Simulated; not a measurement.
## H2PtO2 (model structure) sheet: optical absorption

Aim: how much light one layer of H2PtO2 (model structure) absorbs, and at which energies. The structure is a model built here, which may or may not match a known phase.

Calculated with an electronic-structure code; DFT, PBE, plane-wave PAW, default files, scalar-relativistic, independent-particle optical response without local fields.

This is a report of a sequence of runs, with most program output left out.

## Step 1: Starting point

The cell holds 5 atoms: 1 Pt, 2 O and 2 H. Cell: a = 3.262 Å, b = 3.262 Å, c = 32.034 Å, α = 90.0°, β = 90.0°, γ = 60.4°. All Ni replaced by Pt in a single layer of NiH2O2. Vacuum lies along c. The height across the vacuum is the one that the program set for its solve, not the one typed.

## Step 2: Relaxation

Spectra hang on bond lengths, so the cell is first brought to its minimum.

This step: DFT, PBE, plane-wave PAW, default files, scalar-relativistic, relaxation.

input.yaml reads:

```yaml
crystal:
  lattice:
    - [3.26174914, 0.0, 0.0]
    - [1.61134631, 2.83594261, 0.0]
    - [0.0, 0.0, 19.98172411]
  atoms:
    - { symbol: Pt, position: [0.33172704, 0.33172704, 0.5] }
    - { symbol: O, position: [0.66345408, 0.66345408, 0.44725202] }
    - { symbol: O, position: [0.0, 0.0, 0.55274798] }
    - { symbol: H, position: [0.66348674, 0.66348674, 0.39698205] }
    - { symbol: H, position: [0.99996735, 0.99996735, 0.60301795] }
  periodic: [true, true, false]
kpoints:
  mp_grid: { grid: [9, 9, 1] }
scf:
  occupations: { method: fermi_dirac, width: 0.05 }
hamiltonian:
  xc: pbe
  pseudopotentials: { kind: paw }
output:
  forces: true
  stress: true
relax:
  f_tol: 0.02
  max_steps: 50
  cell: {}
```

Started as:

```sh
$ dft run input.yaml --threads 4 --pin off --max-ram 8192MiB --backend cpu --events-out ev --progress --plain --runs-dir out
```

Run time: 17 s. Hardware: 4 threads of AMD EPYC 9R45, shared host; peak memory 0.87 GiB; 60 s of CPU time.

With the open boundary the program solves in a cell lengthened to 32.0 Å along the normal; volumes below are of that cell.

Step by step:

| step | energy less that of the first step (eV) | largest force component (eV/Å) | volume (Å³) |
| --- | --- | --- | --- |
| 1 | 0.0000 | 0.8044 | 296.32 |
| 2 | -0.4113 | 0.5661 | 324.94 |
| 3 | -0.6268 | 0.0651 | 354.68 |
| 4 | -0.6300 | 0.0568 | 362.81 |
| 5 | -0.6378 | 0.0359 | 361.05 |
| 6 | -0.6136 | 0.3414 | 357.72 |
| 7 | -0.6420 | 0.0377 | 360.63 |
| 8 | -0.6364 | 0.1365 | 359.91 |
| 9 | -0.6449 | 0.0080 | 361.07 |
| 10 | -0.6446 | 0.0071 | 361.53 |
| 11 | -0.6448 | 0.0036 | 361.30 |
| 12* | -0.7897 | 0.0155 | 361.30 |
| 13 | -0.8174 | 0.0241 | 373.66 |
| 14 | -0.8154 | 0.1745 | 383.53 |
| 15 | -0.8231 | 0.0528 | 381.88 |
| 16 | -0.8233 | 0.0207 | 381.88 |
| 17 | -0.8233 | 0.0049 | 381.81 |
| 18* | -0.8424 | 0.0073 | 381.81 |
| 19 | -0.8421 | 0.0182 | 383.68 |
| 20* | -0.8433 | 0.0185 | 383.68 |

Relaxation steps marked * repeat the geometry before them on a plane-wave basis chosen anew for their cell, so energy and pressure can jump there. Relaxation steps 6, 8 were tried and not accepted.

The run keeps the 4 symmetry operations that it works with, so distortions that break them were not tested.

| cell as run | before | after | change |
| --- | --- | --- | --- |
| a (Å) | 3.262 | 3.622 | +11.0 % |
| b (Å) | 3.262 | 3.622 | +11.0 % |
| γ (°) | 60.40 | 65.93 | +9.2 % |

The atoms that moved most (Å, along periodic axes as changes of fractional coordinates times the final cell, across vacuum about the mean position):

| atom | dx | dy | dz | length |
| --- | --- | --- | --- | --- |
| H5 | 0.088 | 0.051 | -0.317 | 0.333 |
| H4 | -0.088 | -0.051 | 0.317 | 0.333 |
| O2 | -0.089 | -0.052 | 0.288 | 0.306 |
| O3 | 0.089 | 0.052 | -0.288 | 0.306 |

The relaxed structure:

```cif
data_structure
_symmetry_space_group_name_H-M 'P 1'
_symmetry_Int_Tables_number 1
_cell_length_a 3.6219
_cell_length_b 3.6219
_cell_length_c 32.0339
_cell_angle_alpha 90.000
_cell_angle_beta 90.000
_cell_angle_gamma 65.928
_cell_volume 383.68
loop_
_atom_site_label
_atom_site_type_symbol
_atom_site_fract_x
_atom_site_fract_y
_atom_site_fract_z
_atom_site_occupancy
Pt1 Pt 0.33173 0.33173 0.31188 1
O2 O 0.64658 0.64658 0.28798 1
O3 O 0.01687 0.01687 0.33578 1
H4 H 0.64666 0.64666 0.25753 1
H5 H 0.01679 0.01679 0.36623 1
```

The relaxation ends with a largest force component of 0.018 eV/Å.

## Step 3: Ground state and bands

First the ground state: is it a metal or has it a gap?

This step: DFT, PBE, plane-wave PAW, default files, scalar-relativistic, ground state.

The cell differs from the one that the last finished run ended in (c 32.034 → 18.480 Å).

input.yaml reads:

```yaml
crystal:
  lattice:
    - [3.6176921598, -0.174814106, 0.0]
    - [1.6351938517, 3.2317793245, 0.0]
    - [0.0, 0.0, 18.48]
  atoms:
    - { symbol: Pt, position: [0.331727042, 0.331727042, 0.5] }
    - { symbol: O, position: [0.6465844378, 0.6465844378, 0.4585694322] }
    - { symbol: O, position: [0.0168696462, 0.0168696462, 0.5414305678] }
    - { symbol: H, position: [0.6466605197, 0.6466605197, 0.4057876322] }
    - { symbol: H, position: [1.0167935643, 1.0167935643, 0.5942123678] }
kpoints:
  mp_grid: { grid: [8, 8, 1] }
  band_path:
    path:
      - [0.0, 0.0, 0.0]
      - [0.35514404, -0.35514404, 0.0]
      - [0.64485596, 0.35514404, 0.0]
      - [0.5, 0.5, 0.0]
      - [0.0, 0.0, 0.0]
    npoints: 15
scf:
  occupations: { method: fermi_dirac, width: 0.05 }
  n_extra_bands: 9
hamiltonian:
  xc: pbe
  pseudopotentials: { kind: paw }
output:
  forces: true
  stress: true
  populations: true
  write_bands: true
  write_density: true
  write_potential: true
  elf: true
  volumetric_format: npy
```

Elapsed: 1.2 s, on 4 threads; peak memory 0.68 GiB; 4.3 s of CPU time.

Numbers from this step:

```
free energy         : -13686.2083 eV
Fermi energy        : 8.23e-4 eV
electrons           : 32
symmetry operations : 4
gap on the path     : 0 eV
```

There are states at the Fermi level within the smearing, so the occupations stay smeared and the carriers get a Drude term. The cell is left with forces up to 0.05 eV/Å after its relaxation.

The electronic bands at the labelled points (eV, zero at the Fermi level; # counts the bands kept):

| point | #7 | #8 | #9 | #10 | #11 | #12 | #13 | #14 |
| --- | --- | --- | --- | --- | --- | --- | --- | --- |
| Γ | -2.19 | -2.13 | -1.86 | 0.31 | 0.82 | 1.38 | 1.63 | 2.58 |
| 0.53 of the way | -1.99 | -1.93 | -1.76 | -0.52 | 0.87 | 2.29 | 2.68 | 3.92 |
| X | -2.18 | -1.87 | -1.75 | -0.61 | -0.14 | 4.92 | 4.97 | 5.40 |
| 0.47 of the way | -2.11 | -2.04 | -1.92 | -1.05 | 1.00 | 3.81 | 3.98 | 4.53 |
| A1 | -2.18 | -1.87 | -1.75 | -0.61 | -0.14 | 4.92 | 4.97 | 5.40 |
| 0.47 of the way | -2.21 | -2.02 | -1.79 | -0.47 | -0.17 | 4.42 | 5.04 | 5.21 |
| Y | -2.23 | -2.07 | -1.89 | -0.58 | 0.08 | 4.13 | 4.89 | 5.03 |
| 0.47 of the way | -1.97 | -1.86 | -1.61 | -0.08 | 0.09 | 2.17 | 2.68 | 3.76 |
| Γ | -2.19 | -2.13 | -1.86 | 0.31 | 0.82 | 1.38 | 1.63 | 2.58 |

Valence density in the ca plane at fractional y = 0.017, with atoms of O and H within 0.2 Å of it. It is the smooth field of the valence electrons, not physical close to the nuclei.

Values in e/Å³, 5 rows by 16 columns, each cell a mean:
```
0.0 0.0 0.0 0.0 0.0 0.0 0.0 0.1 1.9 0.8 0.0 0.0 0.0 0.0 0.0 0.0
0.0 0.0 0.0 0.0 0.0 0.0 0.0 0.2 0.2 0.1 0.0 0.0 0.0 0.0 0.0 0.0
0.0 0.0 0.0 0.0 0.0 0.0 0.0 0.3 0.4 0.0 0.0 0.0 0.0 0.0 0.0 0.0
0.0 0.0 0.0 0.0 0.0 0.0 0.0 0.2 0.6 0.2 0.0 0.0 0.0 0.0 0.0 0.0
0.0 0.0 0.0 0.0 0.0 0.0 0.0 0.1 3.5 1.6 0.0 0.0 0.0 0.0 0.0 0.0
```
Atoms in or near the plane, at fractional coordinates: O at (0.54, 0.02), H at (0.59, 0.02).

Electrostatic potential energy in the ca plane at fractional y = 0.017, with atoms of O and H within 0.2 Å of it. With pseudopotentials it is smooth inside the atoms' cores, unlike the true potential.

Values in eV, 5 rows by 16 columns, each cell a mean:
```
  3   3   3   3   3   3   3   3  -6  -6   1   2   3   3   3   3
  3   3   3   3   3   3   3   2   1   3   2   3   3   3   3   3
  3   3   3   3   3   3   3  -2  -4   3   3   3   3   3   3   3
  3   3   3   3   3   3   3   1  -3   1   2   2   3   3   3   3
  3   3   3   3   3   3   3   3 -10 -10   0   2   3   3   3   3
```
Atoms in or near the plane, at fractional coordinates: O at (0.54, 0.02), H at (0.59, 0.02).

## Step 4: Spectrum

With the density converged, the vertical transitions are summed over the zone.

This step: DFT, PBE, plane-wave PAW, default files, scalar-relativistic, independent-particle optical response without local fields.

input.yaml, the sections that differ from step 3:

```yaml
kpoints:
  mp_grid: { grid: [11, 11, 1] }
scf:
  occupations: { method: fermi_dirac, width: 0.05 }
output:
  optics:
    e_range: [0, 12]
    de: 0.05
    sigma: 0.05
    drude_damping: 0.1
    nscf_kmesh: { grid: [16, 16, 1] }
    bands: { spectra_wanted_up_to: 12 }
# crystal, hamiltonian: as in step 3
```

It took 23 s on 4 threads; peak memory 2 GiB; 82 s of CPU time.

Numbers from this step:

* strongest absorbance peak: 5.963 eV
* peak absorbance: 7.798 %
* bands summed: 57
* spectra valid up to: 18.06 eV
* program's estimate of the k-sum error in Im epsilon: 0.17 %
* electrons in the f-sum: 13.57

The absorbance of the free sheet has structure finer than the step of the table below, so its rows give means over 0.5 eV, whole bins alone (the curve runs from 0.3 to 12 eV). Peaks (eV: height): E ∥ x 1.45: 4.62, 4.45: 5.21, 5.95: 7.77, 7.95: 6.24, 8.95: 6.63, 10.30: 7.12, 11.50: 5.55; E ∥ y 4.30: 5.66, 4.50: 5.33, 5.95: 5.61, 7.95: 3.97, 8.95: 4.51, 10.35: 5.46, 11.45: 6.46.

Absorbance of the free sheet against photon energy; means over each step:

| photon energy (eV) | E ∥ x (%) | E ∥ y (%) |
| --- | --- | --- |
| 1.0 | 0.984 | 0.697 |
| 1.5 | 3.40 | 1.58 |
| 2.0 | 2.81 | 2.43 |
| 2.5 | 1.57 | 2.41 |
| 3.0 | 0.807 | 1.18 |
| 3.5 | 0.862 | 0.747 |
| 4.0 | 1.56 | 2.25 |
| 4.5 | 4.39 | 4.75 |
| 5.0 | 3.90 | 3.89 |
| 5.5 | 4.96 | 4.26 |
| 6.0 | 5.94 | 4.41 |
| 6.5 | 3.60 | 2.73 |
| 7.0 | 3.53 | 2.94 |
| 7.5 | 4.22 | 3.53 |
| 8.0 | 5.26 | 3.54 |
| 8.5 | 3.45 | 2.59 |
| 9.0 | 5.15 | 3.52 |
| 9.5 | 3.33 | 2.42 |
| 10.0 | 5.12 | 3.69 |
| 10.5 | 5.83 | 4.55 |
| 11.0 | 4.95 | 4.20 |
| 11.5 | 4.86 | 5.18 |

The Im polarisability per area has structure finer than the step of the table below, so its rows give means over 0.5 eV, whole bins alone (the curve runs from 0.3 to 12 eV). Peaks (eV: height): E ∥ x 1.45: 5.25, 1.70: 4.05, 4.45: 1.94, 5.95: 2.23, 8.95: 1.25, 10.30: 1.17; E ∥ y 1.45: 1.97, 1.70: 2.24, 4.30: 2.19, 4.50: 1.97, 5.95: 1.57, 10.35: 0.878, 11.45: 0.948.

Im polarisability per area against photon energy; means over each step:

| photon energy (eV) | E ∥ x (Å) | E ∥ y (Å) |
| --- | --- | --- |
| 1.0 | 1.53 | 1.13 |
| 1.5 | 3.67 | 1.65 |
| 2.0 | 2.31 | 1.96 |
| 2.5 | 1.02 | 1.57 |
| 3.0 | 0.434 | 0.650 |
| 3.5 | 0.389 | 0.337 |
| 4.0 | 0.615 | 0.895 |
| 4.5 | 1.60 | 1.75 |
| 5.0 | 1.28 | 1.27 |
| 5.5 | 1.49 | 1.27 |
| 6.0 | 1.67 | 1.22 |
| 6.5 | 0.905 | 0.678 |
| 7.0 | 0.821 | 0.680 |
| 7.5 | 0.923 | 0.766 |
| 8.0 | 1.09 | 0.721 |
| 8.5 | 0.665 | 0.493 |
| 9.0 | 0.951 | 0.639 |
| 9.5 | 0.570 | 0.410 |
| 10.0 | 0.847 | 0.602 |
| 10.5 | 0.930 | 0.716 |
| 11.0 | 0.743 | 0.626 |
| 11.5 | 0.700 | 0.750 |

Re polarisability per area against photon energy:

| photon energy (eV) | E ∥ x (Å) | E ∥ y (Å) |
| --- | --- | --- |
| 0.50 | -16.6 | -24.4 |
| 0.75 | -5.57 | -9.83 |
| 1.00 | -1.31 | -4.41 |
| 1.25 | 0.844 | -1.70 |
| 1.50 | -1.04 | -0.943 |
| 1.75 | -1.38 | -0.487 |
| 2.00 | -1.46 | -0.541 |
| 2.25 | -1.19 | -0.555 |
| 2.50 | -0.794 | -0.721 |
| 2.75 | -0.387 | -0.500 |
| 3.00 | -0.161 | -0.638 |
| 3.25 | 0.324 | 0.0687 |
| 3.50 | 0.654 | 0.460 |
| 3.75 | 0.785 | 0.779 |
| 4.00 | 1.20 | 1.19 |
| 4.25 | 1.66 | 1.40 |
| 4.50 | 0.724 | 0.572 |
| 4.75 | 0.500 | 0.0828 |
| 5.00 | 0.520 | 0.0125 |
| 5.25 | 0.680 | 0.206 |
| 5.50 | 0.424 | 0.0929 |
| 5.75 | 0.598 | 0.116 |
| 6.00 | -0.543 | -0.536 |
| 6.25 | -0.281 | -0.345 |
| 6.50 | -0.187 | -0.207 |
| 6.75 | -0.0433 | -0.0283 |
| 7.00 | 0.0678 | -0.0469 |
| 7.25 | 0.177 | 0.104 |
| 7.50 | 0.175 | -0.0308 |
| 7.75 | 0.204 | -0.0471 |
| 8.00 | -0.199 | -0.176 |
| 8.25 | -0.198 | -0.101 |
| 8.50 | -0.200 | -0.177 |
| 8.75 | 0.270 | 0.151 |
| 9.00 | -0.192 | -0.0842 |
| 9.25 | -0.298 | -0.132 |
| 9.50 | -0.0116 | 0.0224 |
| 9.75 | 0.173 | 0.185 |
| 10.00 | 0.166 | 0.280 |
| 10.25 | 0.0928 | 0.209 |
| 10.50 | -0.282 | -0.0812 |
| 10.75 | -0.245 | -0.0296 |
| 11.00 | -0.139 | 0.147 |
| 11.25 | -0.221 | 0.0832 |
| 11.50 | -0.252 | -0.226 |
| 11.75 | -0.289 | -0.188 |
| 12.00 | -0.126 | -0.00615 |

## Step 5: Summary of results

* gap on the path: 0 eV
* strongest absorbance peak: 5.96 eV
* peak absorbance: 7.80 %

What this shows: At this level (PBE, independent particles) the H2PtO2 sheet is metallic or nearly so and absorbs 2.0 % of green light at normal incidence (E ∥ x). In the base run the highest peak of the absorbance, the carriers’ rise at the lowest energies apart, is 7.8 % of normally incident light, at 5.96 eV (E ∥ x, up to 12 eV). The carriers' damping of 0.1 eV is typed, not computed; it shapes the response at the lowest energies. The run has no spin polarisation; magnetic order or correlation, untested here, could change the spectrum. Spin-orbit coupling is left out although heavy atoms are present. In the base run the cell is 18.5 Å high, and the in-plane polarisability is (ε − 1) times that height over 4π; a run in another cell uses its own height. The Fermi-Dirac width of 0.05 eV acts as an electron temperature of 580 K in the carriers' term.

[Logs are printed without paths, hosts, clocks, repeated set-up lines and the standing remarks that a program may print on its own settings, such as how far it seeks lower states.]

[Hosts, paths, dates, database ids (printed as entryN), source tags and the programs' standing remarks are cut or masked in the printed files.]
